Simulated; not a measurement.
# What other settings do to the phonons of Be (Im-3m, 1 atom in the cell)

Which inputs matter for the phonons of Be (Im-3m, 1 atom in the cell), and which break the run?

Program: an electronic-structure code. Level of theory: DFT PBEsol, scalar-relativistic, plane waves, PAW. Results are calculated unless marked as measured.

This is not the structure that Be takes at ambient pressure and room temperature (hexagonal, No. 194); it is a model or a phase of other conditions.

**1. Starting point**

Symmetry: Im-3m, No. 229, cubic system. The conventional cell has a = 2.493 Å, b = 2.493 Å, c = 2.493 Å, α = 90.00°, β = 90.00°, γ = 90.00°. Nearest to Be lie 8 Be at 2.16 Å.

**2. Response at finite wavevector**

The cell comes from relaxations at this level that are not shown. Stability and thermal properties need the whole zone. Linear response on a 6×6×6 q mesh gives force constants as far as a supercell of that size would.

File input.yaml:

```yaml
crystal:
  lattice:
    - [-1.2464343307, 1.2464343307, 1.2464343307]
    - [1.2464343307, -1.2464343307, 1.2464343307]
    - [1.2464343307, 1.2464343307, -1.2464343307]
  atoms:
    - { symbol: Be, position: [0.0, 0.0, 0.0] }
kpoints:
  mp_grid: { grid: [24, 24, 24] }
hamiltonian:
  xc: pbesol
scf:
  occupations: { method: methfessel_paxton, width: 0.15 }
output:
  eigenvalues: true
phonons:
  method: dfpt
  qmesh: [6, 6, 6]
  temperatures: { t_max: 1000, t_step: 50 }
  qpath:
    path:
      - [[0.0, 0.0, 0.0], [0.5, -0.5, 0.5], [0.0, 0.0, 0.5], [0.0, 0.0, 0.0], [0.25, 0.25, 0.25], [0.5, -0.5, 0.5]]
      - [[0.25, 0.25, 0.25], [0.0, 0.0, 0.5]]
    npoints: 10
```

The run is started by

```bash
$ dft run input.yaml --threads 4 --pin off --max-ram 7168MiB --backend cpu --events-out ev --progress --plain --runs-dir out
```

Numbers of over 12 decimals in the logs are rounded to 6 here.

The program printed:

```text
Engine: dft, aarch64-unknown-linux-gnu
Pseudopotentials: kind: paw
Pseudopotential: Be, paw, valence charge 2, recommended cutoff 420 eV (normal), Be.paw
Functional definition: PBEsol
  exchange = pbesol_x
  correlation = pbesol_c
Crystal: 1 atoms, lattice volume = 7.746 Å³
Basis set: ecut = 420 eV, 141 PW (Γ), exchange–correlation on 30×30×30 points (8 copies of the dense FFT grid, shifted against one another)
Bands: 5, of which v1, the nominal top of the filled ones, is band 1 counted from 1 (0 counted from 0)
Symmetry: 48 space group operations
k-points: 413 of 13824
Non-local potential: Be, projectors of the file, l = 0: 2, l = 1: 2, l = 2: 1
PAW form: soft (Blöchl's): semilocal exchange-correlation on the pseudo side does not see the compensation charge
PAW frozen core: Be, regenerated for the run's functional, and the local potential with it (the file was generated under x = pbe(κ = 0.804, μ = 0.219515), c = pbe(β = 0.066725))
PAW one-centre angular grid: Be, 110 points (default); XC on 64 Gauss nodes
Initial density: superposition of atomic densities (neutral atoms: chi_scale 0, normalization atom), corrected by the library's trained network
Initial wavefunctions: pseudopotential atomic-orbital guess
Functional: x = pbesol(κ = 0.804, μ = 0.123457), c = pbesol(β = 0.046)
SCF iter   1: F=—  HF=-90.251449 eV  |F-HF|=—  |Δ(HF+E_count)|=         —  Δρ=6.59e-4  dr2=1.81e-5  ethr=1.77e-3  ⟨swp⟩=4.5  Hψ=18911  notcnv=0
preconditioner: auto → none  [metal: Δε(μ)=0.047 eV  Ē_g=19.158 eV  σ=0.150 eV  W_gap=0.26  n_scr=0 (ndim 8)  ℏωp=18.9 eV  f_vac=0.000  D(μ)=0.20/eV (n_scr^D=0)]
SCF iter   2: F=—  HF=-90.251406 eV  |F-HF|=—  |Δ(HF+E_count)|=   4.24e-5  S|Δr|=    0.00e0  Δρ=3.05e-4  dr2=3.68e-6  ethr=9.06e-7  ⟨swp⟩=1.8  Hψ=5720  notcnv=0
SCF iter   3: F=—  HF=-90.251384 eV  |F-HF|=—  |Δ(HF+E_count)|=   2.20e-5  S|Δr|=    0.00e0  Δρ=1.59e-5  dr2=1.19e-8  ethr=1.84e-7  ⟨swp⟩=2.0  Hψ=2620  notcnv=0
SCF iter   4: F=—  HF=-90.251384 eV  |F-HF|=—  |Δ(HF+E_count)|=   9.94e-9  S|Δr|=    0.00e0  Δρ=9.55e-7  dr2=2.22e-11  ethr=5.96e-10  ⟨swp⟩=1.0  Hψ=2210  notcnv=0
SCF iter   5: F=-90.251384 eV  HF=-90.251384 eV  |F-HF|=3.98e-13  |Δ(HF+E_count)|=  8.26e-11  S|Δr|=    0.00e0  Δρ=1.79e-7  dr2=6.03e-13  ethr=1.00e-12  ⟨swp⟩=3.9  Hψ=4236  notcnv=0
SCF 1 converged in 5 iterations: F = -90.251384 eV  dr2 = 6.03e-13
  greatest PAW one-centre occupation: 0.352 electrons in one spin orbital (limit 2), on the Be atom at site 0 (counted from 0), in its partial waves of l = 0
NSCF: frozen V_eff on 413 k-points
NSCF: frozen V_eff on 1063 k-points
DFPT response loops at q = (0, 0, 0) (fractional): preconditioner auto → Kerker (q_TF=auto, 2.177 Å⁻¹) (partly filled bands, converged f_vac=0.000); β = 1.00, the filter's whole step (`scf.mixing.beta` (0.50) is not read by the response loops under this deck's `scf.mixing.preconditioner`; to damp them name `kerker` or `kerker_dos`, under which they read `scf.mixing.beta`, and type it under 1.00, their step now; both keys bind the ground state too); Broyden in place of MSR1
NSCF: frozen V_eff on 14400 k-points
DFPT response loops at q = (0, 0, 0.166667) (fractional): mixed as the last ones told, above
NSCF: frozen V_eff on 14400 k-points
DFPT response loops at q = (0, 0, 0.333333) (fractional): mixed as the last ones told, above
NSCF: frozen V_eff on 7228 k-points
DFPT response loops at q = (0, 0, -0.5) (fractional): mixed as the last ones told, above
NSCF: frozen V_eff on 27648 k-points
DFPT response loops at q = (0, 0.166667, 0.166667) (fractional): mixed as the last ones told, above
NSCF: frozen V_eff on 27648 k-points
DFPT response loops at q = (0, 0.166667, 0.333333) (fractional): mixed as the last ones told, above
NSCF: frozen V_eff on 14400 k-points
DFPT response loops at q = (0, 0.333333, 0.333333) (fractional): mixed as the last ones told, above
NSCF: frozen V_eff on 14400 k-points
DFPT response loops at q = (0.166667, 0.166667, 0.166667) (fractional): mixed as the last ones told, above
NSCF: frozen V_eff on 13872 k-points
DFPT response loops at q = (0.166667, 0.166667, 0.333333) (fractional): mixed as the last ones told, above
NSCF: frozen V_eff on 7512 k-points
DFPT response loops at q = (0.166667, 0.166667, -0.166667) (fractional): mixed as the last ones told, above
NSCF: frozen V_eff on 14400 k-points
DFPT response loops at q = (0.166667, 0.333333, -0.333333) (fractional): mixed as the last ones told, above
NSCF: frozen V_eff on 14400 k-points
DFPT response loops at q = (0.166667, -0.5, -0.5) (fractional): mixed as the last ones told, above
NSCF: frozen V_eff on 27648 k-points
DFPT response loops at q = (0.166667, -0.5, -0.333333) (fractional): mixed as the last ones told, above
NSCF: frozen V_eff on 7512 k-points
DFPT response loops at q = (0.333333, 0.333333, -0.333333) (fractional): mixed as the last ones told, above
NSCF: frozen V_eff on 14400 k-points
DFPT response loops at q = (0.333333, -0.5, -0.5) (fractional): mixed as the last ones told, above
NSCF: frozen V_eff on 2126 k-points
DFPT response loops at q = (-0.5, -0.5, -0.5) (fractional): mixed as the last ones told, above
SCF converged after 5 iterations
Stability not checked: this state was not tested for a lower state beside it, because cold or Methfessel-Paxton smearing, or corrected tetrahedra, fill the levels in a way that the test cannot read (fill_not_monotonic; see scf.lower_state_search)
Free energy (F): -90.251384 eV
Harris-Foulkes:  -90.251384 eV  (|F-HF|=3.98e-13)
Internal energy: -90.251161 eV  (E = F + TS)
E sigma→0 (E₀):  -90.251329 eV
Entropy (-TS):   -0.000223 eV (-0.223 meV/atom)
Fermi energy:    9.271385 eV
--- Per-component energies (eV) ---
  E_band       = 6.448203
  E_kinetic    = 21.441864
  E_local      = 3.038273  (includes V_loc(G=0)·N_el)
  E_nonlocal   = 4.305743
  E_hartree    = 0.021032
  E_xc         = -19.804956
  E_vxc        = -21.026770  (∫ρ·V_xc dr)
  E_paw        = -57.219783  (= ΣΔE_a)
  E_vpaw       = -1.352971  (= ΣTr[D̂ρ^β])
  E_aug_tail   = -0.000001  (compensation charges beyond the density's cutoff)
  E_ewald      = -42.042866
  E_core_change = 0.009531  (= ΣΔE_core)
  E_smearing   = -0.000223  (= −TS)
  E_closure    = 0.000000  (closes the sum)
  Σ components = -90.251384   (vs F -90.251384, Δ=0.00e0)
--- Band table (eV; the first three rows and the last of 413) ---
  k-point 0: bands = ["-3.1499", "28.7640", "28.7640", "28.7640", "40.1041"]
  k-point 1: bands = ["-3.0888", "28.4593", "28.5058", "28.6906", "39.2553"]
  k-point 2: bands = ["-2.9057", "27.5214", "27.8301", "28.4737", "37.4712"]
  k-point 412: bands = ["13.1612", "13.1612", "13.1612", "19.0405", "19.0405"]
--- Phonons (Γ-DFPT): 1 representative perturbation + reference (Σ response iterations 3) ---
  ASR residual: 1.627e-5 → 0.000e0 eV/Å²; symmetrization residual: 6.291e-16 eV/Å²
  ASR residual per site (eV/Å²): 1.63e-5
  Γ frequencies (cm⁻¹): 0.00 0.00 0.00
--- Phonons (arbitrary-q DFPT): 16 irreducible q on the 6×6×6 mesh ---
  q = [0.0000, 0.0000, 0.0000] (star 1, of the zone-centre solve; hermiticity 4.95e-12, symmetrization 3.87e-11): -0.00 -0.00 0.00
  q = [0.0000, 0.0000, 0.1667] (star 12, 2 solved perturbations in 10956 linear systems a pass and spin channel, the states on 7200 of 13824 k-point pairs; hermiticity 6.16e-16, symmetrization 1.73e-14): 80.29 317.31 362.42
  q = [0.0000, 0.0000, 0.3333] (star 12, 2 solved perturbations in 10956 linear systems a pass and spin channel, the states on 7200 of 13824 k-point pairs; hermiticity 5.78e-17, symmetrization 5.51e-15): 58.80 531.34 582.36
  q = [0.0000, 0.0000, -0.5000] (star 6, 2 solved perturbations in 5577 linear systems a pass and spin channel, the states on 3614 of 13824 k-point pairs; hermiticity 5.30e-12, symmetrization 3.08e-12): -39.98 604.92 669.75
  q = [0.0000, 0.1667, 0.1667] (star 24, 2 solved perturbations in 21024 linear systems a pass and spin channel, the states on 13824 of 13824 k-point pairs; hermiticity 2.82e-9, symmetrization 6.56e-15): 212.96 340.20 592.12
  q = [0.0000, 0.1667, 0.3333] (star 48, 3 solved perturbations on 13824 of 13824 k-point pairs: no pair is spared here; hermiticity 1.31e-9, symmetrization 4.58e-18): 268.94 535.98 657.15
  q = [0.0000, 0.3333, 0.3333] (star 8, 1 solved perturbation on 7200 of 13824 k-point pairs; hermiticity 1.79e-15, symmetrization 5.57e-15): 422.19 561.25 561.25
  q = [0.1667, 0.1667, 0.1667] (star 8, 1 solved perturbation on 7200 of 13824 k-point pairs; hermiticity 7.73e-16, symmetrization 7.47e-15): 276.70 276.70 686.11
  q = [0.1667, 0.1667, 0.3333] (star 12, 2 solved perturbations in 10692 linear systems a pass and spin channel, the states on 6936 of 13824 k-point pairs; hermiticity 1.09e-15, symmetrization 5.34e-15): 269.15 510.67 552.54
  q = [0.1667, 0.1667, -0.1667] (star 6, 2 solved perturbations in 5784 linear systems a pass and spin channel, the states on 3756 of 13824 k-point pairs; hermiticity 1.29e-15, symmetrization 6.70e-15): 358.60 379.44 379.44
  q = [0.1667, 0.3333, -0.3333] (star 24, 3 solved perturbations on 7200 of 13824 k-point pairs; hermiticity 6.65e-10, symmetrization 8.54e-16): 398.05 543.42 588.86
  q = [0.1667, -0.5000, -0.5000] (star 12, 2 solved perturbations in 10956 linear systems a pass and spin channel, the states on 7200 of 13824 k-point pairs; hermiticity 1.85e-10, symmetrization 9.11e-11): 397.33 619.14 679.63
  q = [0.1667, -0.5000, -0.3333] (star 24, 2 solved perturbations in 21024 linear systems a pass and spin channel, the states on 13824 of 13824 k-point pairs; hermiticity 1.15e-9, symmetrization 3.93e-15): 494.33 580.85 651.49
  q = [0.3333, 0.3333, -0.3333] (star 6, 2 solved perturbations in 5784 linear systems a pass and spin channel, the states on 3756 of 13824 k-point pairs; hermiticity 2.90e-16, symmetrization 2.50e-15): 594.14 594.14 603.48
  q = [0.3333, -0.5000, -0.5000] (star 12, 2 solved perturbations in 10956 linear systems a pass and spin channel, the states on 7200 of 13824 k-point pairs; hermiticity 1.26e-10, symmetrization 6.33e-11): 595.00 637.42 641.71
  q = [-0.5000, -0.5000, -0.5000] (star 1, 1 solved perturbation on 1063 of 13824 k-point pairs; hermiticity 1.19e-11, symmetrization 5.94e-12): 664.63 664.63 664.63
  sum rule: each row above includes the acoustic sum rule's correction from the zone centre's row sums; it moved no ω² by more than (0.70 cm⁻¹)²
  mesh force constants: q→R imaginary residual 0.00e0; ASR residual 1.627e-5 → 0.000e0 eV/Å²; symmetrization residual 8.882e-15 eV/Å²
  interpolated dispersion: 62 rows × 3 modes
  density of states and harmonic sums: on the 36×36×36 q-mesh, interpolated from the force constants of a 6×6×6 supercell (no non-analytic term)
  largest difference from the sums on the solved wave vectors: F 5.00e-3 eV, S 8.53e-6 and C_V 3.54e-6 eV/K
  zero-point energy: 0.088432 eV/cell   skipped modes (ω ≤ 0): 6, of them read as no rigid motion or as one in doubt: 3 (6.430e-4 modes/cell left out, lowest -39.98 cm⁻¹)   left out of the sums: 2.36e-4 of the cell's modes: C_V's classical limit lies that fraction below 3 k_B per atom; for a crystal, a wire or a layer, F and S can be off by more, and a phonons.interpolated_qmesh denser along its periods is the remedy for the sampling
```

Wall time 2.6 min (4 threads of Arm Neoverse V1, shared host); peak memory 1.5 GiB; 8.7 min of CPU time.

This step gave:

```
volume per atom                                         : 7.746 Å³
gap on the k-mesh                                       : 0 eV
sum-rule residual before enforcement                    : 1.63e-5 eV/Å²
lowest frequency on the path                            : -39.98 cm⁻¹
highest frequency on the path or at a solved wavevector : 686.1 cm⁻¹
lowest mode on the q mesh (acoustic modes at Γ apart)   : -39.98 cm⁻¹
```

Frequencies (cm⁻¹) solved at each irreducible wavevector; negative means imaginary. Frequencies by wavevector, by row:

```
q in reciprocal lattice units  star  mode 1  mode 2  mode 3
                        0 0 0     1       0       0       0
                   0 0 0.1667    12    80.3   317.3   362.4
                   0 0 0.3333    12    58.8   531.3   582.4
                     0 0 -0.5     6     -40   604.9   669.8
              0 0.1667 0.1667    24     213   340.2   592.1
              0 0.1667 0.3333    48   268.9     536   657.1
              0 0.3333 0.3333     8   422.2   561.2   561.2
         0.1667 0.1667 0.1667     8   276.7   276.7   686.1
         0.1667 0.1667 0.3333    12   269.1   510.7   552.5
        0.1667 0.1667 -0.1667     6   358.6   379.4   379.4
        0.1667 0.3333 -0.3333    24   398.1   543.4   588.9
             0.1667 -0.5 -0.5    12   397.3   619.1   679.6
          0.1667 -0.5 -0.3333    24   494.3   580.9   651.5
        0.3333 0.3333 -0.3333     6   594.1   594.1   603.5
             0.3333 -0.5 -0.5    12     595   637.4   641.7
               -0.5 -0.5 -0.5     1   664.6   664.6   664.6
```

Symmetry leaves 16 wavevectors to solve. The lowest mode among them, the acoustic zeros apart, lies at q = (0, 0, -0.5) and is imaginary, 40.0i cm⁻¹, so the energy falls along it.

**3. Test: a smaller cell**

The change under test: a smaller cell. A smaller cell should stiffen most modes. Against the base run the input also has a 2×2×2 q mesh and a cap on SCF iterations.

File input.yaml:

```yaml
crystal:
  lattice:
    - [-1.1841126142, 1.1841126142, 1.1841126142]
    - [1.1841126142, -1.1841126142, 1.1841126142]
    - [1.1841126142, 1.1841126142, -1.1841126142]
  atoms:
    - { symbol: Be, position: [0.0, 0.0, 0.0] }
kpoints:
  mp_grid: { grid: [24, 24, 24] }
hamiltonian:
  xc: pbesol
scf:
  occupations: { method: methfessel_paxton, width: 0.15 }
  max_iter: 70
output:
  eigenvalues: true
phonons:
  method: dfpt
  qmesh: [2, 2, 2]
  temperatures: { t_max: 1000, t_step: 50 }
  qpath:
    path:
      - [[0.0, 0.0, 0.0], [0.5, -0.5, 0.5], [0.0, 0.0, 0.5], [0.0, 0.0, 0.0], [0.25, 0.25, 0.25], [0.5, -0.5, 0.5]]
      - [[0.25, 0.25, 0.25], [0.0, 0.0, 0.5]]
    npoints: 10
```

The program printed:

```text
[...]
Crystal: 1 atoms, lattice volume = 6.641 Å³
Basis set: ecut = 420 eV, 135 PW (Γ), exchange–correlation on 30×30×30 points (8 copies of the dense FFT grid, shifted against one another)
Bands: 5, of which v1, the nominal top of the filled ones, is band 1 counted from 1 (0 counted from 0)
Symmetry: 48 space group operations
k-points: 413 of 13824
[...]
SCF iter   1: F=—  HF=-90.174812 eV  |F-HF|=—  |Δ(HF+E_count)|=         —  Δρ=5.02e-4  dr2=4.02e-6  ethr=1.77e-3  ⟨swp⟩=4.1  Hψ=18487  notcnv=0
[...]
SCF iter   5: F=-90.174710 eV  HF=-90.174710 eV  |F-HF|=1.14e-13  |Δ(HF+E_count)|=  3.74e-11  S|Δr|=    0.00e0  Δρ=9.17e-8  dr2=1.22e-13  ethr=1.00e-12  ⟨swp⟩=3.9  Hψ=4140  notcnv=0
SCF 1 converged in 5 iterations: F = -90.174710 eV  dr2 = 1.22e-13
[...]
NSCF: frozen V_eff on 413 k-points
[...]
SCF converged after 5 iterations
[...]
Free energy (F): -90.174710 eV
[...]
Internal energy: -90.174402 eV  (E = F + TS)
E sigma→0 (E₀):  -90.174633 eV
Entropy (-TS):   -0.000308 eV (-0.308 meV/atom)
Fermi energy:    10.859193 eV
[...]
--- Band table (eV; the first three rows and the last of 413) ---
[...]
ASR residual: 1.496e-5 → 0.000e0 eV/Å²; symmetrization residual: 2.860e-16 eV/Å²
  ASR residual per site (eV/Å²): 1.50e-5
  Γ frequencies (cm⁻¹): 0.00 0.00 0.00
--- Phonons (arbitrary-q DFPT): 3 irreducible q on the 2×2×2 mesh ---
[...]
interpolated dispersion: 62 rows × 3 modes
[...]
zero-point energy: 0.108098 eV/cell   skipped modes (ω ≤ 0): 3   left out of the sums: 2.14e-5 of the cell's modes: C_V's classical limit lies that fraction below 3 k_B per atom; for a crystal, a wire or a layer, F and S can be off by more, and a phonons.interpolated_qmesh denser along its periods is the remedy for the sampling
```

Wall time 7.2 s (4 threads); peak memory 0.57 GiB; 23 s of CPU time.

The run finished. A setting was moved off its sound value on purpose, so it serves as a test and not as the result.

The fault put into the input: a cell 5 % too short on each side.

**4. Summary of results**

| Item | Value |
| --- | --- |
| highest frequency, base (6×6×6) | 686 cm⁻¹ |

With a smaller cell the modes at the wavevectors that both meshes hold move by up to 198.5 cm⁻¹, and the result is not to be trusted. The base run itself has imaginary modes: it ran to its end, but the structure is not a minimum. With no gap, or one that is small against the smearing, the frequencies hang on the k mesh and the smearing, most of all near Kohn anomalies. A phonon run warned that its eigensolver left some bands unconverged in a pass. These are harmonic frequencies at zero temperature: anharmonic shifts, linewidths and thermal expansion are left out.

[Logs are printed without paths, hosts, clocks, repeated set-up lines and the standing remarks that a program may print on its own settings, such as how far it seeks lower states.]

[Hosts, paths, dates, database ids (printed as entryN), source tags and the programs' standing remarks are cut or masked in the printed files.]
